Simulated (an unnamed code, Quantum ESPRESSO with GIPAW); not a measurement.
# RbH2N: relaxing the structure ahead of an NMR calculation

Aim: relax the atoms of RbH2N and see how far that moves its NMR shieldings.

Program: the unnamed code. Level of theory: DFT, PBE, plane-wave PAW, default files, scalar-relativistic, relaxation. Results are calculated unless marked as measured.

## 1. The starting structure

It takes space group P2_1/m (No. 11, monoclinic). Conventional cell: a = 4.841 Å, b = 3.947 Å, c = 6.412 Å, α = 90.00°, β = 98.92°, γ = 90.00°. Rb has 6 H at 2.88 to 3.04 Å and 6 N at 2.96 to 3.51 Å nearest. N has 6 H at 1.03 to 3.22 Å and 6 Rb at 2.96 to 3.51 Å nearest. Nearest to H lie 2 N at 1.03 to 2.96 Å and 5 H at 1.58 to 2.90 Å and 3 Rb at 2.88 to 3.04 Å. Farther neighbours and most contacts between anions are not listed.

The unnamed code does the relaxation; the shieldings come from Quantum ESPRESSO with GIPAW.

## 2. A first single point

A self-consistent run at fixed geometry supplies the density and the potential.

File input.yaml:

```yaml
crystal:
  lattice:
    - [4.8411482155, 0.0, 0.0]
    - [0.0, 3.94726191, 0.0]
    - [-0.994317566, 0.0, 6.3345926753]
  atoms:
    - { symbol: Rb, position: [0.79600633, 0.75, 0.69858576] }
    - { symbol: Rb, position: [0.20399367, 0.25, 0.30141424] }
    - { symbol: "N", position: [0.71032891, 0.75, 0.23190047] }
    - { symbol: "N", position: [0.28967109, 0.25, 0.76809953] }
    - { symbol: H, position: [0.33636615, 0.04971218, 0.86950229] }
    - { symbol: H, position: [0.66363385, 0.54971218, 0.13049771] }
    - { symbol: H, position: [0.66363385, 0.95028782, 0.13049771] }
    - { symbol: H, position: [0.33636615, 0.45028782, 0.86950229] }
kpoints:
  mp_grid: { grid: [4, 5, 3] }
scf:
  occupations: { method: fermi_dirac, width: 0.02 }
hamiltonian:
  xc: pbe
output:
  forces: true
  stress: true
  efg:
    quadrupole_moments_barn: { Rb: 0.1335, "N": 0.02044, H: 0.00285783 }
  write_density: true
  write_potential: true
  elf: true
  volumetric_format: npy
```

On the command line:

```bash
$ dft run input.yaml --threads 4 --pin off --max-ram 8192MiB --backend cpu --events-out ev --progress --plain --runs-dir out
```

Numbers of over 12 decimals in the logs are rounded to 6 here.

The program printed:

```text
Rb: output.efg is read without spin–orbit coupling, which moves field gradients at and beside such atoms by some per cent and up to a factor of two; PAW files take it under magnetization.noncollinear and magnetization.spin_orbit
Engine: dft, aarch64-unknown-linux-gnu
Pseudopotentials: kind: paw
Pseudopotential: Rb, paw, valence charge 9, recommended cutoff 420 eV (normal), Rb.paw
Pseudopotential: N, paw, valence charge 5, recommended cutoff 420 eV (normal), N.paw
Pseudopotential: H, paw, valence charge 1, recommended cutoff 420 eV (normal), H.paw
Functional definition: PBE
  parameter kappa = 0.804
  parameter beta = 0.066725
  exchange = pbe_x(kappa = kappa, mu = beta*pi^2/3)
  correlation = pbe_c(beta = beta)
Crystal: 8 atoms, lattice volume = 121.050 Å³
Basis set: ecut = 420 eV, 2373 PW (Γ), exchange–correlation on 72×54×90 points (8 copies of the dense FFT grid, shifted against one another)
Bands: 24, of which v1, the nominal top of the filled ones, is band 16 counted from 1 (15 counted from 0)
Symmetry: 4 space group operations
Space group: P21/m (ITA 11), of the structure as read, at distance tolerance 4.9e-5 Å
k-points: 21 of 60
Non-local potential: Rb, projectors of the file, l = 0: 3, l = 1: 2, l = 2: 2
Non-local potential: N, projectors of the file, l = 0: 2, l = 1: 2, l = 2: 1
Non-local potential: H, projectors of the file, l = 0: 2, l = 1: 1
PAW form: soft (Blöchl's): semilocal exchange-correlation on the pseudo side does not see the compensation charge
PAW one-centre angular grid: Rb, 110 points (default); XC on 64 Gauss nodes
PAW one-centre angular grid: N, 110 points (default); XC on 64 Gauss nodes
PAW one-centre angular grid: H, 110 points (default); XC on 64 Gauss nodes
Initial density: superposition of atomic densities (neutral atoms: chi_scale 0, normalization atom), corrected by the library's trained network
Initial wavefunctions: pseudopotential atomic-orbital guess
Functional: x = pbe(κ = 0.804, μ = 0.219515), c = pbe(β = 0.066725)
SCF iter   1: F=—  HF=-7368.752830 eV  |F-HF|=—  |Δ(HF+E_count)|=         —  Δρ=1.16e-3  dr2=1.44e-3  ethr=1.77e-3  ⟨swp⟩=7.2  Hψ=3015  notcnv=0  defer=2
preconditioner: auto → Resta (q_TF=auto, 2.186 Å⁻¹)  ε∞=2.7  [insulator: Δε(μ)=2.112 eV  Ē_g=13.794 eV  σ=0.020 eV  W_gap=1.00  n_scr=20 (ndim 8)  ℏωp=17.9 eV  f_vac=0.048  D(μ)=0.00/eV (n_scr^D=0)  ε∞_Penn≈2.7]
SCF iter   2: F=—  HF=-7368.753473 eV  |F-HF|=—  |Δ(HF+E_count)|=   6.43e-4  Δρ=5.91e-4  dr2=3.66e-4  ethr=4.50e-6  ⟨swp⟩=3.7  Hψ=1236  notcnv=0  defer=72
SCF iter   3: F=—  HF=-7368.753977 eV  |F-HF|=—  |Δ(HF+E_count)|=   5.04e-4  Δρ=2.95e-4  dr2=1.18e-4  ethr=1.14e-6  ⟨swp⟩=2.8  Hψ=758  notcnv=0  defer=72
SCF iter   4: F=—  HF=-7368.754130 eV  |F-HF|=—  |Δ(HF+E_count)|=   1.53e-4  Δρ=6.63e-5  dr2=8.22e-6  ethr=3.68e-7  ⟨swp⟩=2.0  Hψ=756  notcnv=0  defer=72
SCF iter   5: F=—  HF=-7368.754093 eV  |F-HF|=—  |Δ(HF+E_count)|=   3.72e-5  Δρ=2.34e-5  dr2=1.04e-6  ethr=2.57e-8  ⟨swp⟩=2.0  Hψ=686  notcnv=0  defer=72
SCF iter   6: F=-7368.754095 eV  HF=-7368.754095 eV  |F-HF|=6.21e-8  |Δ(HF+E_count)|=   1.45e-6  Δρ=4.94e-6  dr2=3.66e-8  ethr=3.13e-10  ⟨swp⟩=14.2  Hψ=4413  notcnv=0
SCF 1 converged in 6 iterations: F = -7368.754095 eV  dr2 = 3.66e-8
[...]
SCF converged after 6 iterations
Free energy (F): -7368.754095 eV
Harris-Foulkes:  -7368.754095 eV  (|F-HF|=6.21e-8)
Internal energy: -7368.754095 eV  (E = F + TS)
E sigma→0 (E₀):  -7368.754095 eV
Fermi energy:    4.401967 eV
--- Per-component energies (eV) ---
  E_band       = -212.143589
  E_kinetic    = 705.275327
  E_local      = -1684.520689  (includes V_loc(G=0)·N_el)
  E_nonlocal   = 444.744947
  E_hartree    = 456.377294
  E_xc         = -419.401725
  E_vxc        = -475.491794  (∫ρ·V_xc dr)
  E_paw        = -5492.778152  (= ΣΔE_a)
  E_vpaw       = -114.900393  (= ΣTr[D̂ρ^β])
  E_aug_tail   = -0.005296  (compensation charges beyond the density's cutoff)
  E_ewald      = -1378.445801
  E_smearing   = -0.000000  (= −TS)
  E_closure    = 0.000000  (closes the sum)
  Σ components = -7368.754095   (vs F -7368.754095, Δ=0.00e0)
--- Forces (eV/Å), atoms counted from 1 ---
  atom   1  Rb     0.00731802     0.00000000    -0.03363911
  atom   2  Rb    -0.00731802     0.00000000     0.03363911
  atom   3  N      0.05493813     0.00000000     0.25980554
  atom   4  N     -0.05493813     0.00000000    -0.25980554
  atom   5  H      0.01310354    -0.14680066     0.10959955
  atom   6  H     -0.01310354    -0.14680066    -0.10959955
  atom   7  H     -0.01310354     0.14680066    -0.10959955
  atom   8  H      0.01310354     0.14680066     0.10959955
  max |Σ_I F_I| component: 2.78e-17 eV/Å
--- Stress (GPa, compression-positive) ---
        1.008587       0.000000       0.035228
        0.000000       1.640564       0.000000
        0.035228       0.000000       1.242224
  P = ⅓ Tr σ = 1.2971 GPa (12.971 kbar)
--- PAW observables at the nuclei: V_zz in 10²¹ V/m², potentials from the cell's mean, atoms counted from 1 ---
  atom   1  Rb V_zz =    -0.615502   η = 0.7142   by run symmetry: allowed   C_q = -1.9868 MHz
            electrostatic potential = -5303.164775 V   contact ρ = none
  atom   2  Rb V_zz =    -0.615502   η = 0.7142   by run symmetry: allowed   C_q = -1.9868 MHz
            electrostatic potential = -5303.164775 V   contact ρ = none
  atom   3  N  V_zz =    -7.251449   η = 0.7913   by run symmetry: allowed   C_q = -3.5839 MHz
            electrostatic potential = -511.472881 V   contact ρ = none
  atom   4  N  V_zz =    -7.251449   η = 0.7913   by run symmetry: allowed   C_q = -3.5839 MHz
            electrostatic potential = -511.472881 V   contact ρ = none
  atom   5  H  V_zz =    +3.778070   η = 0.1174   by run symmetry: allowed   C_q = +0.2611 MHz
            electrostatic potential = -38.376220 V   contact ρ = none
  atom   6  H  V_zz =    +3.778070   η = 0.1174   by run symmetry: allowed   C_q = +0.2611 MHz
            electrostatic potential = -38.376220 V   contact ρ = none
  atom   7  H  V_zz =    +3.778070   η = 0.1174   by run symmetry: allowed   C_q = +0.2611 MHz
            electrostatic potential = -38.376220 V   contact ρ = none
  atom   8  H  V_zz =    +3.778070   η = 0.1174   by run symmetry: allowed   C_q = +0.2611 MHz
            electrostatic potential = -38.376220 V   contact ρ = none
--- Band table (eV; the first three rows and the last of 21) ---
  k-point 0: bands = [... 12 lower, 0.7382, 1.3767, 3.2888, 3.3034, 5.4488, 7.2275, 8.7424, 9.2985, ... 4 higher]
  k-point 1: bands = [... 12 lower, 0.5438, 1.1468, 3.1945, 3.3386, 6.2325, 7.4767, 8.0333, 8.4477, ... 4 higher]
  k-point 2: bands = [... 12 lower, 0.8731, 1.4050, 3.1571, 3.1946, 6.1631, 7.9896, 8.9295, 8.9960, ... 4 higher]
  k-point 20: bands = [... 12 lower, 0.9658, 1.1749, 3.1141, 3.2235, 7.9635, 8.1085, 9.0097, 9.4271, ... 4 higher]
```

Elapsed: 1.7 s, on 4 threads of Arm Neoverse V1, shared host; peak memory 0.41 GiB.

| Property | Result |
| --- | --- |
| free energy | -7368.7541 eV |
| Fermi energy | 4.402 eV |
| gap by band count | 2.110 eV |
| electrons | 32 |
| symmetry operations | 4 |
| pressure | 1.297 GPa |
| gap on the k-mesh | 2.110 eV |

Valence density in the ac plane at fractional y = 0.250, with atoms of Rb and N within 0.2 Å of it. It is the smooth field of the valence electrons, not physical close to the nuclei.

Ten even steps from '0' (0.0 e/Å³) to '9' (3.6 e/Å³), each cell a mean:
```
00000000000000
00011100000000
00145410000000
01389720000000
01499620000000
00245210000000
00011000000000
00000000000000
00000000000000
00111000000000
02443100000000
14545300000000
25435300000000
24554100000000
12331000000000
00100000000000
00000000000000
00000000000000
```
Columns run along a (4.8 Å), rows up along c (6.4 Å). Atoms in or near the plane, at fractional coordinates: Rb at (0.20, 0.30), N at (0.29, 0.77).

Electrostatic potential energy in the ac plane at fractional y = 0.250, with atoms of Rb and N within 0.2 Å of it. With pseudopotentials it is smooth inside the atoms' cores, unlike the true potential.

Ten even steps from '0' (-71 eV) to '9' (9 eV), each cell a mean:
```
99999999999999
99998999999999
99964699999999
99730389999999
99731599999999
99966899999999
99999999999999
99999999999999
99999999999999
98878899999999
87424789999999
73000689999999
71000689999999
73003799999999
86557899999999
98889999999999
99999999999999
99999999999999
```
Columns run along a (4.8 Å; values clipped at the 3rd and 97th percentile), rows up along c (6.4 Å). Atoms in or near the plane, at fractional coordinates: Rb at (0.20, 0.30), N at (0.29, 0.77).

At this level the gap is 2.11 eV on the k-mesh of the self-consistent run, which can miss the band edges.

## 3. Relaxation

The atoms that the input leaves free are moved downhill until their forces fall under the threshold; the cell stays fixed.

input.yaml: that of step 2 with these lines changed.

```diff
@@ -17,10 +17,10 @@
 scf:
-  occupations: { method: fermi_dirac, width: 0.02 }
+  occupations: { method: fixed }
 hamiltonian:
   xc: pbe
+relax:
+  f_tol: 0.015
+  max_steps: 80
 output:
   forces: true
-  stress: true
-  efg:
-    quadrupole_moments_barn: { Rb: 0.1335, "N": 0.02044, H: 0.00285783 }
   write_density: true
```

The program printed:

```text
[...]
Crystal: 8 atoms, lattice volume = 121.050 Å³
Basis set: ecut = 420 eV, 2373 PW (Γ), exchange–correlation on 72×54×90 points (8 copies of the dense FFT grid, shifted against one another)
Bands: 24, of which v1, the nominal top of the filled ones, is band 16 counted from 1 (15 counted from 0)
[... 1 set-up line as in the run before ...]
[...]
k-points: 21 of 60
[...]
SCF iter   1: F=—  HF=-7368.752828 eV  |F-HF|=—  |Δ(HF+E_count)|=         —  Δρ=1.12e-3  dr2=1.29e-3  ethr=1.77e-3  ⟨swp⟩=5.0  Hψ=2242  notcnv=0  defer=123
[...]
SCF iter   6: F=-7368.754095 eV  HF=-7368.754095 eV  |F-HF|=8.86e-8  |Δ(HF+E_count)|=   1.27e-6  Δρ=5.60e-6  dr2=4.01e-8  ethr=2.70e-9  ⟨swp⟩=9.0  Hψ=3415  notcnv=0
SCF 1 converged in 6 iterations: F = -7368.754095 eV  dr2 = 4.01e-8
[...]
relax step   1: F+E_penalty+E_count = -7368.75409477 eV  Δ(F+E_penalty+E_count) = +0.000e0 eV  max|allowed force component| = 2.599e-1 eV/Å  Δτ_max = 0.0000 Å  (6 SCF iters, dr2 threshold 5.63e-6 eV, accepted)
[...]
relax step   2: F+E_penalty+E_count = -7368.75527463 eV  Δ(F+E_penalty+E_count) = -1.180e-3 eV  max|allowed force component| = 5.477e-2 eV/Å  Δτ_max = 0.0512 Å  (5 SCF iters, dr2 threshold 4.22e-6 eV, accepted)
[...]
relax step   3: F+E_penalty+E_count = -7368.75728010 eV  Δ(F+E_penalty+E_count) = -2.005e-3 eV  max|allowed force component| = 3.568e-2 eV/Å  Δτ_max = 0.0265 Å  (6 SCF iters, accepted)
[...]
relax step   4: F+E_penalty+E_count = -7368.75740412 eV  Δ(F+E_penalty+E_count) = -1.240e-4 eV  max|allowed force component| = 1.693e-2 eV/Å  Δτ_max = 0.0066 Å  (5 SCF iters, accepted)
[...]
relax step   5: F+E_penalty+E_count = -7368.75742360 eV  Δ(F+E_penalty+E_count) = -1.947e-5 eV  max|allowed force component| = 4.722e-3 eV/Å  Δτ_max = 0.0017 Å  (4 SCF iters, accepted)
NSCF: frozen V_eff on 21 k-points
the band table was solved once a step of the walk had ended and its energy, with any forces and stress, was formed, with the checks that follow a solve (3383 applications of the Hamiltonian). They found nothing against the state; the energy, forces and stress were not computed again (output.eigenvalues in the input reference)
SCF converged after 4 iterations
Free energy (F): -7368.757424 eV
[...]
Internal energy: -7368.757424 eV  (E = F + TS)
E sigma→0 (E₀):  -7368.757424 eV
Fermi energy:    3.348398 eV
[...]
--- Forces (eV/Å), atoms counted from 1 ---
  atom   1  Rb     0.00029628     0.00000000    -0.00019196
  atom   2  Rb    -0.00029628     0.00000000     0.00019196
  atom   3  N      0.00075964     0.00000000     0.00472164
  atom   4  N     -0.00075964     0.00000000    -0.00472164
  atom   5  H      0.00017471     0.00125067     0.00247564
  atom   6  H     -0.00017471     0.00125067    -0.00247564
  atom   7  H     -0.00017471    -0.00125067    -0.00247564
  atom   8  H      0.00017471    -0.00125067     0.00247564
  max |Σ_I F_I| component: 4.34e-19 eV/Å
--- Band table (eV; the first three rows and the last of 21) ---
  k-point 0: bands = [... 12 lower, 0.7500, 1.3519, 3.2956, 3.2979, 5.4314, 7.2036, 8.7296, 9.2902, ... 4 higher]
  k-point 1: bands = [... 12 lower, 0.5383, 1.1241, 3.1832, 3.3484, 6.2118, 7.4571, 8.0193, 8.4557, ... 4 higher]
  k-point 2: bands = [... 12 lower, 0.8816, 1.3829, 3.1614, 3.1902, 6.1458, 7.9721, 8.9147, 8.9919, ... 4 higher]
  k-point 20: bands = [... 12 lower, 0.9565, 1.1554, 3.1172, 3.2195, 7.9476, 8.1057, 9.0032, 9.4369, ... 4 higher]
--- Relaxed structure (5 steps of the walk, 5 accepted, 0 SCFs on fresh bases) ---
  F+E_penalty+E_count = -7368.75742360 eV   max|allowed force component| = 4.722e-3 eV/Å
  atoms:
    - { symbol: Rb, position: [0.793308, 0.75, 0.696697] }
    - { symbol: Rb, position: [0.206692, 0.25, 0.303303] }
    - { symbol: N, position: [0.714441, 0.75, 0.234172] }
    - { symbol: N, position: [0.285559, 0.25, 0.765828] }
    - { symbol: H, position: [0.331275, 0.048965, 0.868075] }
    - { symbol: H, position: [0.668725, 0.548965, 0.131925] }
    - { symbol: H, position: [0.668725, 0.951035, 0.131925] }
    - { symbol: H, position: [0.331275, 0.451035, 0.868075] }
```

The job ended after 4.4 s (4 threads; peak memory 0.35 GiB).

Step by step:

```tsv
step	energy less that of the first step (eV)	largest force component (eV/Å)
1	0.0000	0.2599
2	-0.0012	0.0548
3	-0.0032	0.0357
4	-0.0033	0.0169
5	-0.0033	0.0047
```

The run keeps the 4 symmetry operations that it works with, so distortions that break them were not tested.

The atoms that moved most (Å):

```tsv
atom	dx	dy	dz	length
H7	0.023	0.003	0.009	0.025
H6	0.023	-0.003	0.009	0.025
H5	-0.023	-0.003	-0.009	0.025
H8	-0.023	0.003	-0.009	0.025
N4	-0.018	0.000	-0.014	0.023
N3	0.018	0.000	0.014	0.023
Rb1	-0.011	0.000	-0.012	0.016
Rb2	0.011	0.000	0.012	0.016
```

Final coordinates:

```cif
data_structure
_symmetry_space_group_name_H-M 'P 1'
_symmetry_Int_Tables_number 1
_cell_length_a 4.8411
_cell_length_b 3.9473
_cell_length_c 6.4122
_cell_angle_alpha 90.000
_cell_angle_beta 98.921
_cell_angle_gamma 90.000
_cell_volume 121.05
loop_
_atom_site_label
_atom_site_type_symbol
_atom_site_fract_x
_atom_site_fract_y
_atom_site_fract_z
_atom_site_occupancy
Rb1 Rb 0.79331 0.75000 0.69670 1
Rb2 Rb 0.20669 0.25000 0.30330 1
N3 N 0.71444 0.75000 0.23417 1
N4 N 0.28556 0.25000 0.76583 1
H5 H 0.33128 0.04896 0.86807 1
H6 H 0.66872 0.54896 0.13193 1
H7 H 0.66872 0.95104 0.13193 1
H8 H 0.33128 0.45104 0.86807 1
```

The relaxation ends 0.4 meV an atom lower, with a largest force component of 0.0047 eV/Å.

## 4. Shieldings on the relaxed structure

The current that a uniform magnetic field induces gives the shielding at each nucleus.

pw.x and gipaw.x (a patched development version of Quantum ESPRESSO), PBE, 55 Ry, mesh 4×5×3.

File nmr.in:

```
&inputgipaw
  job = 'nmr'
  prefix = 'x'
  tmp_dir = './tmp/'
  restart_mode = 'from_scratch'
  verbosity = 'low'
  q_gipaw = 0.01
  spline_ps = .true.
  conv_threshold = 1.0d-14
  use_nmr_macroscopic_shape = .true.
  pawproj(1) = .true.
  pawproj(2) = .true.
  pawproj(3) = .true.
/
```

On the command line:

```bash
$ mpirun -np 4 gipaw.x -nk 2 -in nmr.in > nmr.out
```

The program printed:

```text
[a note of our patched build left out]

     Parallelizing q-star over 1 images

     IMPORTANT: XC functional enforced from input :
     Exchange-correlation= PBE
                           (   1   4   3   4   0   0   0)
     Any further DFT definition will be discarded
     Please, verify this is what you really want

     Check: negative core charge=   -0.000004
[...]
projs nearly linearly dependent: l=0  n1,n2= 1, 2  s=  0.99581283
[...]
projs nearly linearly dependent: l=0  n1,n2= 1, 2  s=  0.99968852
[...]
alpha_pv=     52.0166 eV

     spline_ps is .false., expect some extrapolation errors

     q-space interpolation up to    66.00 Rydberg

     GIPAW job: nmr
     NMR macroscopic correction: yes
             0.6667          0.0000          0.0000
             0.0000          0.6667          0.0000
             0.0000          0.0000          0.6667
[...]
Computing the magnetic susceptibility     isolve=0    ethr=  0.1000E-13
     Starting from scratch
[...]
Total NMR chemical shifts in ppm: ---------------------------------------
     (adopting the Simpson convention for anisotropy and asymmetry)-----------

     Atom  1  Rb  pos: (  0.650215  0.611517  0.911621)  Total sigma:        2987.74
[...]
Rb      1    anisotropy:     60.79    eta:    0.3129
[...]
Atom  2  Rb  pos: (  0.144397  0.203839  0.396868)  Total sigma:        2987.74
[...]
Atom  3  N   pos: (  0.666344  0.611517  0.306411)  Total sigma:         179.85
[...]
N       3    anisotropy:     23.35    eta:    0.5600
[...]
Atom  4  N   pos: (  0.128267  0.203839  1.002078)  Total sigma:         179.85
[...]
Atom  5  H   pos: (  0.152983  0.039924  1.135867)  Total sigma:          33.25
[...]
H       5    anisotropy:      8.33    eta:    0.4762
[...]
Atom  6  H   pos: (  0.641629  0.447602  0.172623)  Total sigma:          33.25
[...]
Atom  7  H   pos: (  0.641629  0.775433  0.172623)  Total sigma:          33.25
[...]
Atom  8  H   pos: (  0.152983  0.367754  1.135867)  Total sigma:          33.25
[...]
```

Before and after, with the shape term (7.6 ppm in this log) taken off:

```tsv
site	atom no.	mean bond before (Å)	after (Å)	σ_iso before (ppm)	after (ppm)
Rb	1	3.181	3.179	2984.6	2980.2
N	3	1.026	1.031	174.2	172.3
H	5	1.026	1.031	25.79	25.70
```

## 5. Outcome

| Quantity | Value |
| --- | --- |
| σ_iso of Rb | 2980 ppm |
| σ_iso of N | 172.3 ppm |
| σ_iso of H | 25.70 ppm |

In words: The largest change of shielding is -4.5 ppm, on Rb. The largest move of an atom is 0.025 Å in the cell's frame. The scalar-relativistic files are used with non-relativistic response operators, which weighs most on the heavy atoms' own shieldings. Hydrogen's values are less sure: spans of ¹H carry errors of some ppm on PAW files, the bulk susceptibility matters on its narrow scale, and it is treated as a fixed classical nucleus at 0 K. This build of gipaw.x prints that it is not audited and that its numbers are no references by themselves. The session's other runs are not shown; 0 of its 12 runs failed.

[Banner, clock, file and message-heading lines were taken out of the pw.x and gipaw.x logs.]

[Logs are printed without paths, hosts, clocks, repeated set-up lines and the standing remarks that a program may print on its own settings, such as how far it seeks lower states.]

[Hosts, paths, dates, database ids (printed as entryN), source tags and the programs' standing remarks are cut or masked in the printed files.]

[This study's Quantum ESPRESSO runs used a patched development version (8.0dev).]
